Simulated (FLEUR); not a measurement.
```json
{"subject": "TiBe2: parallel and opposed starts", "lattice_ang": [[0.0, 3.2189, 3.2189], [3.2189, 0.0, 3.2189], [3.2189, 3.2189, 0.0]], "atoms": [["Ti", 0.25, 0.25, 0.25], ["Ti", 0.0, 0.0, 0.0], ["Be", 0.625, 0.125, 0.625], ["Be", 0.625, 0.625, 0.125], ["Be", 0.125, 0.625, 0.625], ["Be", 0.625, 0.625, 0.625]], "method": "PBE; all-electron FLAPW, Dirac cores, scalar-relativistic bands", "program": "FLEUR MaX-R8.1", "settings_of_one_run": "kmax 3.6 1/bohr, gmax 10.8 1/bohr, muffin tin radii Ti: 2.57, Be: 2.1 bohr, lmax Ti: [10, 8], Be: [8, 6], hist occupations, smearing width 0.05 eV, mixer Anderson, mixing 0.05, max iterations 90, stop 2.00e-5 me/bohr³, collinear spin, 8×8×8 k-mesh, mesh matched on, starting moments 1 1 0 0 0 0 μB", "cost": "3 runs, 52 s in all on 4 MPI ranks of AMD EPYC 9R45, shared host (the runs of this entry)", "notes": "The run is spin-polarised, with a total moment of 2.23 μB a cell. This is the lowest of 3 finished starts, no proof of the ground state.", "results": {"lowest_state_found": "ferromagnetic (initial ferro ++)", "largest_site_spin_moment": "0.889 μB", "next_finished_state": "non-magnetic, 72.8 meV a seeded atom higher", "energy_gained_by_spin_polarisation": "72.8 meV a seeded atom"}}
```

[Logs and program files are shortened in this print: banners, set-up blocks, solver, clock and traceback lines can be left out without a mark of their own.]

[Logs are printed without paths, hosts, clocks, repeated set-up lines and the standing remarks that a program may print on its own settings, such as how far it seeks lower states.]

[Hosts, paths, dates, database ids (printed as entryN), source tags and the programs' standing remarks are cut or masked in the printed files.]

[Where a cell is said to come from a database of computed structures, the database is the Materials Project.]
